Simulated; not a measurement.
# Bands by layer and vacuum level of monolayer CoS, part 4 of 4

How far below the vacuum do the levels of monolayer CoS lie, and where along the normal do they sit?

DFT, PBEsol, plane-wave PAW, default files, scalar-relativistic (the session's first sound run).

So far, work function, upper face (eV): step 3 (relaxing the atoms, PBEsol) 4.62; step 4 (bands by layer, PBEsol) 4.61; step 5 (with LDA) 4.80; step 6 (maps in the surface zone, PBEsol) 4.61.

## 7. Other settings

This step: DFT, PBEsol, plane-wave PAW, default files, with spin-orbit coupling; changed: scf.mixing.algorithm = "msr1", scf.mixing.beta = 0.05, hamiltonian.pseudopotentials = {"kind": "paw_fr"}, magnetization = {"noncollinear": true, "spin_orbit": true}, kpoints.mp_grid.shift = [0.5, 0.5, 0.0].

Some settings are changed to see whether the read-outs move.

input.yaml reads:

```yaml
crystal:
  lattice:
    - [3.62337525, 0.0, 0.0]
    - [0.0, 3.62337525, 0.0]
    - [0.0, 0.0, 17.355104946]
  atoms:
    - { symbol: S, position: [0.0, 0.5, 0.5677771775] }
    - { symbol: Co, position: [0.5, 0.5, 0.5], spin: 2.0, spin_axis: [0, 0, 1] }
    - { symbol: Co, position: [0.0, 0.0, 0.5], spin: 2.0, spin_axis: [0, 0, 1] }
    - { symbol: S, position: [0.5, 0.0, 0.4322228225] }
magnetization:
  noncollinear: true
  spin_orbit: true
kpoints:
  mp_grid: { grid: [10, 10, 1], shift: [0.5, 0.5, 0.0] }
scf:
  occupations: { method: fermi_dirac, width: 0.05 }
  n_extra_bands: 8
  mixing: { algorithm: msr1, beta: 0.05 }
hamiltonian:
  xc: pbesol
  pseudopotentials: { kind: paw_fr }
output:
  forces: true
  write_potential: true
  volumetric_format: []
  dos:
    projected: true
    de: 0.05
    e_range: [-30, 12]
    method: { smearing: { sigma: 0.15, scheme: gaussian } }
```

The run is started by

```
dft run input.yaml --threads 2 --pin off --max-ram 6144MiB --backend cpu --events-out ev --progress --plain --runs-dir out
```

Numbers of over 12 decimals in the logs are rounded to 6 here.

Log:

```text
[...]
Crystal: 4 atoms, lattice volume = 227.853 Å³
Basis set: ecut = 420 eV, 4419 PW (Γ), exchange–correlation on 50×50×240 points (8 copies of the dense FFT grid, shifted against one another)
Bands: 54, of which v1, the nominal top of the filled ones, is band 46 counted from 1 (45 counted from 0)
Symmetry: 8 space group operations + 8 with time reversal
[...]
k-points: 15 of 100 (time reversal used)
Projection manifold: j_resolved (fully-relativistic pseudo-atomic orbitals)
[...]
Starting moments: Σ|m| = 4 μB on 2 of 4 sites
[...]
SCF iter   1: F=—  HF=-11959.012020 eV  |F-HF|=—  |Δ(HF+E_count)|=         —  Δρ=8.32e-2  dr2=9.87e0  dr2_m=3.61e0  ethr=3.10e-3  |M|=1.64e0 ∫|m|=1.79e0 μB  |m|>n=1.8e-1 m-floor=1.8e-1 τ_xc=0.0e0 mc-row=1.8e-1  β_m=0.05  ⟨swp⟩=14.1  Hψ=5075  notcnv=0
[...]
SCF iter  15: F=—  HF=-11957.846389 eV  |F-HF|=—  |Δ(HF+E_count)|=   1.77e-2  Δρ=4.72e-2  dr2=1.72e-4  dr2_m=1.16e0  ethr=9.44e-8  |M|=1.53e0 ∫|m|=1.67e0 μB  |m|>n=3.5e-1 m-floor=3.5e-1 τ_xc=3.7e-4 mc-row=3.5e-1 uncertified=4030  β_m=0.05  ⟨swp⟩=2.1  Hψ=1526  notcnv=0
[...]
spin-set hold released at iteration 15 (site moments' squared step at or under half its running peak, from the soft ceiling on): the magnetisation degrees of freedom join the quasi-Newton model from the next iteration; the mixer history was flushed
SCF iter  16: F=—  HF=-11957.862851 eV  |F-HF|=—  |Δ(HF+E_count)|=   1.65e-2  Δρ=4.57e-2  dr2=1.51e-4  dr2_m=1.09e0  ethr=9.44e-8  |M|=1.51e0 ∫|m|=1.65e0 μB  |m|>n=3.5e-1 m-floor=3.5e-1 τ_xc=3.5e-4 mc-row=3.5e-1 uncertified=4066  β_m=0.35  ⟨swp⟩=2.5  Hψ=1558  notcnv=0
[...]
SCF iter  25: F=-11958.103886 eV  HF=-11958.103886 eV  |F-HF|=1.38e-10  |Δ(HF+E_count)|=   3.71e-9  Δρ=6.94e-7  dr2=1.40e-10  dr2_m=2.52e-10  ethr=6.82e-12  |M|=9.34e-1 ∫|m|=9.81e-1 μB  |m|>n=0.0e0 m-floor=0.0e0 τ_xc=1.1e-4 mc-row=0.0e0 uncertified=24  ⟨swp⟩=6.3  Hψ=5173  notcnv=0
SCF 1 converged in 25 iterations: F = -11958.103886 eV  dr2 = 1.40e-10
[...]
SCF converged after 25 iterations
Magnetization: |M| = 0.9338 μB,  M = (+0.0000, +0.0000, +0.9338) μB
Absolute magnetization: 0.9808 μB (∫|m|, with the PAW one-centre terms)
  site 0: m = (-0.0000, -0.0000, +0.0182) μB, |m| = 0.0182 μB  (R = 0.89 Å)
  site 1: m = (-0.0000, -0.0000, +0.4383) μB, |m| = 0.4383 μB  (R = 0.89 Å)
  site 2: m = (+0.0000, +0.0000, +0.4383) μB, |m| = 0.4383 μB  (R = 0.89 Å)
  site 3: m = (+0.0000, +0.0000, +0.0182) μB, |m| = 0.0182 μB  (R = 0.89 Å)
Free energy (F): -11958.103886 eV
[...]
Internal energy: -11958.081184 eV  (E = F + TS)
E sigma→0 (E₀):  -11958.092535 eV
Entropy (-TS):   -0.022702 eV (-5.675 meV/atom)
Fermi energy:    -0.412110 eV
[...]
--- Forces (eV/Å), atoms counted from 1 ---
  atom   1  S     -0.00000000    -0.00000000    -0.00259106
  atom   2  Co    -0.00000000    -0.00000000     0.00000000
  atom   3  Co    -0.00000000    -0.00000000    -0.00000000
  atom   4  S     -0.00000000    -0.00000000     0.00259106
  max |Σ_I F_I| component: 1.08e-17 eV/Å
--- Band table (eV; the first three rows and the last of 15) ---
  k-point 0: bands = [... 42 lower, -1.0745, -1.0271, -1.0205, -0.2906, 0.2834, 0.4081, 1.0497, 1.0599, ... 4 higher]
  k-point 1: bands = [... 42 lower, -1.3271, -1.2337, -0.7965, -0.1639, 0.3072, 0.4563, 0.6739, 0.9239, ... 4 higher]
  k-point 2: bands = [... 42 lower, -1.5347, -1.4862, -0.5088, 0.0227, 0.2754, 0.3121, 0.4540, 0.5726, ... 4 higher]
  k-point 14: bands = [... 42 lower, -1.8616, -1.7388, -1.6981, -1.6472, -1.5195, -1.3988, -0.7640, -0.7168, ... 4 higher]
```

The job ended after 1.8 min (2 threads of Arm Neoverse V1, shared host; peak memory 1 GiB).

Numbers from this step:

| Item | Value |
| --- | --- |
| free energy | -11958.1039 eV |
| energy at zero smearing | -11958.0925 eV |
| smearing term TS | 0.02270 eV |
| Fermi energy | -0.4121 eV |
| magnetization | 0.9338 μB |
| absolute magnetization | 0.9808 μB |
| symmetry operations | 8 |
| DOS at the Fermi level | 2.760 states/eV/cell |
| work function, upper face | 4.620 eV |
| work function, lower face | 4.620 eV |

Simulated valence spectra by photon energy, shown to 13 eV, since a deeper line would dwarf them at some energies; the 100 % can be that line's tail at the edge; this run's widths, added to any smearing of the DOS itself: Gaussian 0.1 eV, Lorentzian 0.05 eV plus 0.08 an eV of depth. The intensity by binding energy, zero at the Fermi level; values in % of the maximum within 13 eV:

```csv
binding energy (eV),21.2 eV,60 eV,1253.6 eV,1486.7 eV,9251.7 eV
-1.0,1.00,0.908,1.02,1.05,1.88
-0.5,1.60,1.49,1.63,1.67,2.55
0.0,19.5,16.3,17.5,17.8,19.0
0.5,27.1,25.2,26.4,26.6,25.7
1.0,35.0,37.8,39.0,39.2,40.1
1.5,74.7,91.8,92.2,92.3,82.4
2.0,64.5,80.6,80.7,80.7,69.8
2.5,34.7,42.6,43.1,43.3,41.2
3.0,25.5,30.6,31.0,31.1,28.5
3.5,19.1,18.6,19.5,19.7,20.0
4.0,28.0,15.7,19.0,19.7,29.4
4.5,62.9,28.9,37.1,38.7,62.7
5.0,98.6,43.4,55.9,58.4,90.9
5.5,51.4,23.6,30.8,32.3,61.8
6.0,38.7,15.5,23.3,25.2,82.0
6.5,36.5,13.8,22.2,24.3,97.4
7.0,19.4,7.65,12.1,13.3,55.3
7.5,6.86,2.88,4.54,4.97,20.5
8.0,3.28,1.49,2.41,2.66,11.5
8.5,2.02,0.996,1.72,1.92,9.21
9.0,1.40,0.758,1.43,1.62,8.84
9.5,1.04,0.629,1.33,1.53,9.42
10.0,0.813,0.562,1.35,1.58,10.8
10.5,0.654,0.539,1.48,1.77,13.1
11.0,0.538,0.559,1.75,2.12,16.9
11.5,-,0.635,2.25,2.76,23.0
12.0,-,0.804,3.16,3.90,33.6
12.5,-,1.17,4.98,6.18,54.4
```

Spectra as before, but with a recipe of its own (widths, and in some runs the light), which changes peak heights and what is resolved: Gaussian 0.1 eV, Lorentzian 0.05 eV plus 0.08 times the binding energy, unpolarised light, analyser at 60°, emission 75° from the normal, Fermi edge at 300 K; some photon energies differ too.

The two runs compared:

```csv
quantity,this run,base run,difference
"work function, upper face (eV)",4.6204,4.6149,0.00550
"work function, lower face (eV)",4.6204,4.6149,0.00550
DOS at the Fermi level (states/eV/cell),2.7597,2.437,0.323
```

The work function move by 0.01 eV at most against the base run, so this change doesn't matter for them.

## 8. Summary of results

```yaml
work_function: 4.61 eV
```

What this shows: The Fermi level of monolayer CoS lies 4.61 eV below the vacuum. At 21.2 eV the valence spectrum has its highest listed peaks within 10.8 eV at 1.7 eV (Co 3d), 5.0 eV (S 3p) and 6.4 eV (S 3p). At 1486.7 eV the valence spectrum has its highest listed peaks within 13 eV at 0.3 eV (Co 3d), 1.7 eV (Co 3d), 5.0 eV (mixed, S 3p leading) and 6.4 eV (mixed, S 3p leading), and the deeper S 3s line at 14.0 eV is higher still. The shell named is the one with most of the intensity, cross sections included, not always the one with most states there. In the main run, from 1486.7 eV towards hard X-rays the S 3s share grows by 37 points, as its cross section falls more slowly with photon energy than those of the shells it gains on. With LDA, the work function moves from 4.61 to 4.80 eV. The state is magnetic, reached from one typed start. The structure comes from a computed Materials Project entry, not from a measurement. The in-plane lattice is the parent's, not this functional's own. Small or evenly spaced maxima in the DOS and spectra can be ripples of the k-mesh. The metal moments are parallel here, while many such compounds order antiferromagnetically, which changes gaps and band edges.

[Logs are printed without paths, hosts, clocks, repeated set-up lines and the standing remarks that a program may print on its own settings, such as how far it seeks lower states.]

[Hosts, paths, dates, database ids (printed as entryN), source tags and the programs' standing remarks are cut or masked in the printed files.]

[Maps of the electrostatic potential energy from the program leave out the sawtooth potential of an applied field or a dipole correction, so their vacuum need not be flat; work functions include it.]
